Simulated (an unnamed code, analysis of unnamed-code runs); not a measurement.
# V_F (+1) in a 48-atom cell of ScOF (P2_1/c)

How does the lattice of ScOF (P2_1/c) respond to V_F at charge +1, and which states lie at the filling edge? The model is a cell of 48 host atoms with 1 F taken out.

Method: plane-wave PAW DFT, LDA; relaxation and single points of a defect supercell at fixed charge in a uniform background, in the unnamed code.

**1. Set-up**

The cell holds 47 atoms: 16 Sc, 16 O and 15 F. Its edges and angles: a = 9.350 Å, b = 8.304 Å, c = 9.350 Å, α = 109.8°, β = 114.4°, γ = 108.8°. It derives from ScOF (space group P2_1/c). Nearest the centre at fractional (0.492, 0.800, 0.634): Sc11 at 2.10 Å, Sc14 at 2.15 Å, Sc1 at 2.22 Å, O21 at 2.52 Å, F43 at 2.53 Å, F46 at 2.69 Å, F45 at 2.69 Å, F37 at 2.73 Å. The cell carries charge +1.

Screening for the image-charge correction: ε∞ = principal values (3.32, 3.97, 4.06), ε0 = principal values (9.11, 14.46, 15.47), from a response run on this crystal (DFPT, PBEsol) at that run's own cell.

The cell's shortest repeat is 8.3 Å.

**2. Relaxation, LDA**

Each atom starts 0.08 Å or so off its site in a random direction. Forces are taken at the zone centre alone. The cell holds 1 electron fewer than the neutral one, with a uniform background that keeps it neutral on the whole.

qp1.relax_smeared/input.yaml reads:

```yaml
crystal:
  lattice:
    - [-5.9865333, 5.06681569, 5.09065811]
    - [4.1971441, -5.06681569, 5.0671011]
    - [5.9865333, 5.06681569, -5.09065811]
  atoms:
    - { symbol: Sc, position: [0.3795002, 0.49036002, 0.58164504] }
    - { symbol: Sc, position: [0.3795002, 0.99036002, 0.08164504] }
    - { symbol: Sc, position: [0.8795002, 0.49036002, 0.08164504] }
    - { symbol: Sc, position: [0.8795002, 0.99036002, 0.58164504] }
    - { symbol: Sc, position: [0.09128502, 0.25963998, 0.13914018] }
    - { symbol: Sc, position: [0.09128502, 0.75963998, 0.63914018] }
    - { symbol: Sc, position: [0.59128502, 0.25963998, 0.63914018] }
    - { symbol: Sc, position: [0.59128502, 0.75963998, 0.13914018] }
    - { symbol: Sc, position: [0.1204998, 0.00963998, 0.41835496] }
    - { symbol: Sc, position: [0.1204998, 0.50963998, 0.91835496] }
    - { symbol: Sc, position: [0.6204998, 0.00963998, 0.91835496] }
    - { symbol: Sc, position: [0.6204998, 0.50963998, 0.41835496] }
    - { symbol: Sc, position: [0.40871498, 0.24036002, 0.86085982] }
    - { symbol: Sc, position: [0.40871498, 0.74036002, 0.36085982] }
    - { symbol: Sc, position: [0.90871498, 0.24036002, 0.36085982] }
    - { symbol: Sc, position: [0.90871498, 0.74036002, 0.86085982] }
    - { symbol: O, position: [0.37908603, 0.27855367, 0.64574023] }
    - { symbol: O, position: [0.37908603, 0.77855367, 0.14574023] }
    - { symbol: O, position: [0.87908603, 0.27855367, 0.14574023] }
    - { symbol: O, position: [0.87908603, 0.77855367, 0.64574023] }
    - { symbol: O, position: [0.36718656, 0.47144633, 0.35053235] }
    - { symbol: O, position: [0.36718656, 0.97144633, 0.85053235] }
    - { symbol: O, position: [0.86718656, 0.47144633, 0.85053235] }
    - { symbol: O, position: [0.86718656, 0.97144633, 0.35053235] }
    - { symbol: O, position: [0.12091397, 0.22144633, 0.35425977] }
    - { symbol: O, position: [0.12091397, 0.72144633, 0.85425977] }
    - { symbol: O, position: [0.62091397, 0.22144633, 0.85425977] }
    - { symbol: O, position: [0.62091397, 0.72144633, 0.35425977] }
    - { symbol: O, position: [0.13281344, 0.02855367, 0.64946765] }
    - { symbol: O, position: [0.13281344, 0.52855367, 0.14946765] }
    - { symbol: O, position: [0.63281344, 0.02855367, 0.14946765] }
    - { symbol: O, position: [0.63281344, 0.52855367, 0.64946765] }
    - { symbol: F, position: [0.49153777, 0.30013395, 0.13429603] }
    - { symbol: F, position: [0.49153777, 0.80013395, 0.63429603] }
    - { symbol: F, position: [0.99153777, 0.30013395, 0.63429603] }
    - { symbol: F, position: [0.99153777, 0.80013395, 0.13429603] }
    - { symbol: F, position: [0.33416209, 0.44986605, 0.94140382] }
    - { symbol: F, position: [0.33416209, 0.94986605, 0.44140382] }
    - { symbol: F, position: [0.83416209, 0.44986605, 0.44140382] }
    - { symbol: F, position: [0.83416209, 0.94986605, 0.94140382] }
    - { symbol: F, position: [0.00846223, 0.19986605, 0.86570397] }
    - { symbol: F, position: [0.00846223, 0.69986605, 0.36570397] }
    - { symbol: F, position: [0.50846223, 0.19986605, 0.36570397] }
    - { symbol: F, position: [0.50846223, 0.69986605, 0.86570397] }
    - { symbol: F, position: [0.16583791, 0.05013395, 0.05859618] }
    - { symbol: F, position: [0.16583791, 0.55013395, 0.55859618] }
    - { symbol: F, position: [0.66583791, 0.05013395, 0.55859618] }
    - { symbol: F, position: [0.66583791, 0.55013395, 0.05859618] }
  supercell: [1, 1, 1]
  defects: [{ vacancy: 33 }]
total_charge: 1
basis:
  ecutwfc: 420
  xc_grid: 2
hamiltonian:
  xc: lda
kpoints:
  mp_grid: { grid: [1, 1, 1] }
scf:
  occupations: { method: fermi_dirac, width: 0.01 }
  max_iter: 100
output:
  forces: true
  charged_corrections:
    epsilon: [[3.33, 0.0, -0.09], [0.0, 4.06, 0.0], [-0.09, 0.0, 3.96]]
    static_epsilon: [[9.23, 0.0, -0.78], [0.0, 15.47, 0.0], [-0.78, 0.0, 14.34]]
relax:
  f_tol: 0.01
  max_steps: 80
  random_displacement: { amplitude: 0.08, seed: 7 }
checkpoint:
  write: "../qp1.relax_smeared.run"
  compress: false
  write_wavefunctions: true
  write_every: 100000
```

The run is started by

```console
$ dft run input.yaml --threads 4 --pin off --max-ram 7536MiB --backend cpu --events-out ev --progress --plain --runs-dir out
```

Numbers of over 12 decimals in the logs are rounded to 6 here.

What it wrote:

```text
[... repeated set-up lines and file paths are left out, and long positions are rounded to six places ...]
Engine: dft, x86_64-unknown-linux-gnu
Pseudopotentials: kind: paw
Pseudopotential: Sc, paw, valence charge 11, recommended cutoff 420 eV (normal), Sc.paw
Pseudopotential: O, paw, valence charge 6, recommended cutoff 420 eV (normal), O.paw
Pseudopotential: F, paw, valence charge 7, recommended cutoff 420 eV (normal), F.paw
Functional definition: SPW92
  exchange = slater_x
  correlation = pw_c
Crystal: 47 atoms, lattice volume = 523.915 Å³
Basis set: ecut = 420 eV, 10199 PW (Γ), exchange–correlation on 128×120×128 points (8 copies of the dense FFT grid, shifted against one another)
Bands: 235, of which v1, the nominal top of the filled ones, is band 188 counted from 1 (187 counted from 0)
Symmetry: 1 space group operations
k-points: 1
Non-local potential: Sc, projectors of the file, l = 0: 3, l = 1: 2, l = 2: 3, l = 3: 1
Non-local potential: O, projectors of the file, l = 0: 2, l = 1: 2, l = 2: 1
Non-local potential: F, projectors of the file, l = 0: 2, l = 1: 2, l = 2: 1
PAW form: soft (Blöchl's): semilocal exchange-correlation on the pseudo side does not see the compensation charge
PAW frozen core: Sc, regenerated for the run's functional, and the local potential with it (the file was generated under x = pbe(κ = 0.804, μ = 0.219515), c = pbe(β = 0.066725))
PAW frozen core: O, regenerated for the run's functional, and the local potential with it (the file was generated under x = pbe(κ = 0.804, μ = 0.219515), c = pbe(β = 0.066725))
PAW frozen core: F, regenerated for the run's functional, and the local potential with it (the file was generated under x = pbe(κ = 0.804, μ = 0.219515), c = pbe(β = 0.066725))
PAW one-centre angular grid: Sc, 590 points (default); XC on 64 Gauss nodes
PAW one-centre angular grid: O, 110 points (default); XC on 64 Gauss nodes
PAW one-centre angular grid: F, 110 points (default); XC on 64 Gauss nodes
Initial density: superposition of atomic densities (neutral atoms scaled as one to the charged cell's electrons: chi_scale 0, normalization atom), corrected by the library's trained network
Initial wavefunctions: pseudopotential atomic-orbital guess
Functional: x = slater, c = lda
SCF iter   1: F=—  HF=-54321.577060 eV  |F-HF|=—  |Δ(HF+E_count)|=         —  Δρ=1.56e-2  dr2=1.44e0  ethr=1.77e-3  ⟨swp⟩=5.0  Hψ=839  notcnv=0  defer=23
preconditioner: auto → Resta (q_TF=auto, 2.582 Å⁻¹)  ε∞=4.0  [insulator: Δε(μ)=2.743 eV  Ē_g=17.481 eV  σ=0.010 eV  W_gap=1.00  n_scr=152 (ndim 8)  ℏωp=30.1 eV  f_vac=0.065  D(μ)=0.00/eV (n_scr^D=0)  ε∞_Penn≈4.0]
SCF iter   2: F=—  HF=-54321.272913 eV  |F-HF|=—  |Δ(HF+E_count)|=   3.04e-1  Δρ=6.40e-3  dr2=2.19e-1  ethr=3.84e-4  ⟨swp⟩=3.0  Hψ=385  notcnv=0  defer=41
SCF iter   3: F=—  HF=-54321.234864 eV  |F-HF|=—  |Δ(HF+E_count)|=   3.80e-2  Δρ=2.72e-3  dr2=7.69e-2  ethr=5.83e-5  ⟨swp⟩=3.0  Hψ=299  notcnv=0  defer=41
SCF iter   4: F=—  HF=-54321.224411 eV  |F-HF|=—  |Δ(HF+E_count)|=   1.05e-2  Δρ=1.96e-3  dr2=2.84e-2  ethr=2.05e-5  ⟨swp⟩=3.0  Hψ=376  notcnv=0  defer=41
SCF iter   5: F=—  HF=-54321.219613 eV  |F-HF|=—  |Δ(HF+E_count)|=   4.80e-3  Δρ=4.50e-4  dr2=2.68e-3  ethr=7.56e-6  ⟨swp⟩=3.0  Hψ=297  notcnv=0  defer=41
SCF iter   6: F=—  HF=-54321.219766 eV  |F-HF|=—  |Δ(HF+E_count)|=   1.53e-4  Δρ=2.03e-4  dr2=2.71e-4  ethr=7.13e-7  ⟨swp⟩=2.0  Hψ=372  notcnv=0  defer=41
SCF iter   7: F=—  HF=-54321.221129 eV  |F-HF|=—  |Δ(HF+E_count)|=   1.36e-3  Δρ=1.01e-4  dr2=4.65e-5  ethr=7.19e-8  ⟨swp⟩=2.0  Hψ=408  notcnv=0  defer=41
SCF iter   8: F=—  HF=-54321.221127 eV  |F-HF|=—  |Δ(HF+E_count)|=   1.44e-6  Δρ=3.09e-5  dr2=4.71e-6  ethr=1.24e-8  ⟨swp⟩=2.0  Hψ=303  notcnv=0  defer=41
SCF iter   9: F=-54321.221128 eV  HF=-54321.221128 eV  |F-HF|=9.77e-8  |Δ(HF+E_count)|=   1.25e-6  Δρ=8.99e-6  dr2=4.21e-7  ethr=6.65e-10  ⟨swp⟩=4.0  Hψ=600  notcnv=0
SCF 1 converged in 9 iterations: F = -54321.221128 eV  dr2 = 4.21e-7
  greatest PAW one-centre occupation: 0.998 electrons in one spin orbital (limit 2), on the Sc atom at site 15 (counted from 0), in its partial waves of l = 0
relax step   1: F+E_penalty+E_count = -54321.22112830 eV  Δ(F+E_penalty+E_count) = +0.000e0 eV  max|allowed force component| = 2.589e0 eV/Å  Δτ_max = 0.0000 Å  (9 SCF iters, dr2 threshold 2.50e-6 eV, accepted)
[... the SCF cycles and remarks between the steps are left out from here to the last step ...]
relax step   2: F+E_penalty+E_count = -54323.31758438 eV  Δ(F+E_penalty+E_count) = -2.096e0 eV  max|allowed force component| = 1.065e0 eV/Å  Δτ_max = 0.1682 Å  (7 SCF iters, dr2 threshold 1.00e-4 eV, accepted)
relax step   3: F+E_penalty+E_count = -54323.90080280 eV  Δ(F+E_penalty+E_count) = -5.832e-1 eV  max|allowed force component| = 1.028e-1 eV/Å  Δτ_max = 0.1725 Å  (6 SCF iters, dr2 threshold 7.09e-5 eV, accepted)
relax step   4: F+E_penalty+E_count = -54323.91310505 eV  Δ(F+E_penalty+E_count) = -1.230e-2 eV  max|allowed force component| = 5.421e-2 eV/Å  Δτ_max = 0.0456 Å  (7 SCF iters, dr2 threshold 6.60e-7 eV, accepted)
relax step   5: F+E_penalty+E_count = -54323.91401792 eV  Δ(F+E_penalty+E_count) = -9.129e-4 eV  max|allowed force component| = 6.120e-3 eV/Å  Δτ_max = 0.0049 Å  (6 SCF iters, dr2 threshold 1.84e-7 eV, accepted)
iter 1 solved again at ethr=1.54e-11 eV; its pass at ethr=3.10e-3 eV (dr2=5.80e-8 eV) is discarded
SCF iter   1: F=—  HF=-54323.914018 eV  |F-HF|=—  |Δ(HF+E_count)|=         —  Δρ=4.03e-6  dr2=5.77e-8  ethr=1.54e-11  ⟨swp⟩=1.0  Hψ=655  notcnv=0  defer=43
SCF iter   2: F=-54323.914018 eV  HF=-54323.914018 eV  |F-HF|=1.80e-9  |Δ(HF+E_count)|=   9.89e-9  Δρ=1.20e-6  dr2=9.57e-9  ethr=1.53e-11  ⟨swp⟩=4.0  Hψ=551  notcnv=0
SCF 6 converged in 2 iterations: F = -54323.914018 eV  dr2 = 9.57e-9
relax step   6: F+E_penalty+E_count = -54323.91401795 eV  Δ(F+E_penalty+E_count) = -2.603e-8 eV  max|allowed force component| = 6.153e-3 eV/Å  Δτ_max = 0.0000 Å  (2 SCF iters, accepted)
NSCF: frozen V_eff on 1 k-points
the band table was solved once a step of the walk had ended and its energy, with any forces and stress, was formed, with the checks that follow a solve (985 applications of the Hamiltonian). They found nothing against the state; [...]
SCF converged after 2 iterations
Free energy (F): -54323.914018 eV
Harris-Foulkes:  -54323.914018 eV  (|F-HF|=1.80e-9)
Internal energy: -54323.914018 eV  (E = F + TS)
E sigma→0 (E₀):  -54323.914018 eV
Fermi energy:    9.721006 eV
--- Per-component energies (eV) ---
  E_band       = -2760.847600
  E_kinetic    = 10114.502869
  E_local      = -25970.211509  (includes V_loc(G=0)·N_el)
  E_nonlocal   = 3240.297903
  E_hartree    = 9201.299748
  E_xc         = -4018.660496
  E_vxc        = -5114.084031  (∫ρ·V_xc dr)
  E_paw        = -19706.531430  (= ΣΔE_a)
  E_vpaw       = -3434.022296  (= ΣTr[D̂ρ^β])
  E_aug_tail   = 0.071305  (compensation charges beyond the density's cutoff)
  E_ewald      = -27192.810693
  E_core_change = 8.128284  (= ΣΔE_core)
  E_smearing   = -0.000000  (= −TS)
  E_closure    = -0.000000  (closes the sum)
  E_deformation_potential = 18.274977  (in the stress; not in F)
  Σ components = -54323.914018   (vs F -54323.914018, Δ=0.00e0)
--- Forces (eV/Å), atoms counted from 1 ---
  atom   1  Sc    -0.00080108    -0.00159497    -0.00248116
  atom   2  Sc    -0.00254132    -0.00110224     0.00160736
  [... 8 atoms left out ...]
  atom  11  Sc     0.00159313     0.00110099     0.00120438
  [... 2 atoms left out ...]
  atom  14  Sc    -0.00190086    -0.00052911     0.00167633
  [... 6 atoms left out ...]
  atom  21  O     -0.00064198     0.00068216    -0.00015622
  [... 5 atoms left out ...]
  atom  27  O     -0.00030236     0.00032869    -0.00164898
  [... 9 atoms left out ...]
  atom  37  F     -0.00108875     0.00017649     0.00096218
  [... 1 atom left out ...]
  atom  39  F     -0.00093241     0.00112791    -0.00053236
  [... 3 atoms left out ...]
  atom  43  F     -0.00027475     0.00129816    -0.00042053
  [... 1 atom left out ...]
  atom  45  F     -0.00113288     0.00044186    -0.00035434
  atom  46  F      0.00038543     0.00081257    -0.00189742
  [... 1 atom left out ...]
  max |Σ_I F_I| component: 3.34e-5 eV/Å
--- Charged-cell corrections in eV (Makov–Payne, q = +1.000 e, ε = [[9.230, 0.000, -0.780], [0.000, 15.470, 0.000], [-0.780, 0.000, 14.340]]) ---
  F (periodic)     = -54323.914018  (uncorrected; the corrections below are reported, never added to it)
  E_corr1          = +0.202792  (monopole, q²α_M/2ε̄L, of the cell on which ε is isotropic)
  F Makov-Payne    = -54323.711226  (F + E_corr1; no measured alignment; for a localised charge, not one spread in a band: unchecked)
  no potential alignment in this run, which stands beside a crystal: run the host's input off dft write-host-input, and read the two finished runs by dft place-levels (neither reads a slab, a wire or a sheet, whose cell leaves a vacuum)
--- Band table (eV) ---
  k-point 0: bands = ["-39.0638", "-38.9969", "-38.9764", "-38.9479", [... 227 left out ...] "14.0583", "14.1223", "14.1334", "14.1968"]
--- Relaxed structure (6 steps of the walk, 6 accepted, 0 SCFs on fresh bases) ---
  F+E_penalty+E_count = -54323.91401795 eV   max|allowed force component| = 6.153e-3 eV/Å
  atoms:
    - { symbol: Sc, position: [0.372643, 0.474117, 0.584390] }
    - { symbol: Sc, position: [0.374792, 0.991930, 0.078717] }
    [... 8 atoms left out ...]
    - { symbol: Sc, position: [0.631503, 0.025496, 0.938047] }
    [... 2 atoms left out ...]
    - { symbol: Sc, position: [0.403681, 0.741587, 0.342855] }
    [... 6 atoms left out ...]
    - { symbol: O, position: [0.372834, 0.502376, 0.376629] }
    [... 5 atoms left out ...]
    - { symbol: O, position: [0.622277, 0.220322, 0.857000] }
    [... 9 atoms left out ...]
    - { symbol: F, position: [0.333637, 0.939655, 0.446043] }
    [... 1 atom left out ...]
    - { symbol: F, position: [0.827554, 0.955536, 0.930037] }
    [... 3 atoms left out ...]
    - { symbol: F, position: [0.513937, 0.715824, 0.854676] }
    [... 1 atom left out ...]
    - { symbol: F, position: [0.170958, 0.552212, 0.564077] }
    - { symbol: F, position: [0.658977, 0.031655, 0.573776] }
    [... 1 atom left out ...]
```

Wall time 9.5 s (4 threads of Intel Xeon 6975P-C (Granite Rapids), shared host); peak memory 0.88 GiB; 29 s of CPU time.

The steps of the relaxation:

| step | energy less that of the first step (eV) | largest force component (eV/Å) |
| --- | --- | --- |
| 1 | 0.0000 | 2.5893 |
| 2 | -2.0965 | 1.0649 |
| 3 | -2.6797 | 0.1028 |
| 4 | -2.6920 | 0.0542 |
| 5 | -2.6929 | 0.0061 |
| 6 | -2.6929 | 0.0062 |

The atoms that moved most (Å, from the sites as typed, ahead of the random displacement, the mean shift of all atoms taken out):

| atom | dx | dy | dz | length |
| --- | --- | --- | --- | --- |
| O21 | 0.247 | 0.016 | 0.059 | 0.254 |
| F46 | 0.049 | 0.148 | -0.200 | 0.253 |
| F43 | -0.037 | -0.097 | 0.171 | 0.200 |
| F36 | -0.080 | -0.101 | 0.099 | 0.163 |
| Sc14 | -0.078 | -0.111 | 0.078 | 0.156 |
| Sc11 | 0.113 | 0.087 | 0.042 | 0.149 |
| Sc1 | -0.016 | 0.074 | -0.125 | 0.146 |
| F39 | -0.010 | -0.108 | 0.059 | 0.123 |

The largest force component ends at 0.0062 eV/Å, within the tolerance of 0.01 eV/Å. The energy fell by 2.69 eV, counted from the randomly displaced start.

Neighbours of the ideal centre at the end:

| atom | distance (Å) |
| --- | --- |
| Sc11 | 2.243 |
| O21 | 2.266 |
| Sc14 | 2.309 |
| F43 | 2.345 |
| Sc1 | 2.358 |
| F46 | 2.449 |
| F37 | 2.638 |
| F39 | 2.642 |
| F45 | 2.672 |

(Part 1 of 2 ends here.)

[Logs are printed without paths, hosts, clocks, repeated set-up lines and the standing remarks that a program may print on its own settings, such as how far it seeks lower states.]

[Hosts, paths, dates, database ids (printed as entryN), source tags and the programs' standing remarks are cut or masked in the printed files.]

[A defect's name tells the site on which it was built; relaxed atoms can leave that site.]

[For some hosts the program warned that the k-mesh of the response run may be too coarse for force constants and the static dielectric constant; such warnings are not shown here.]
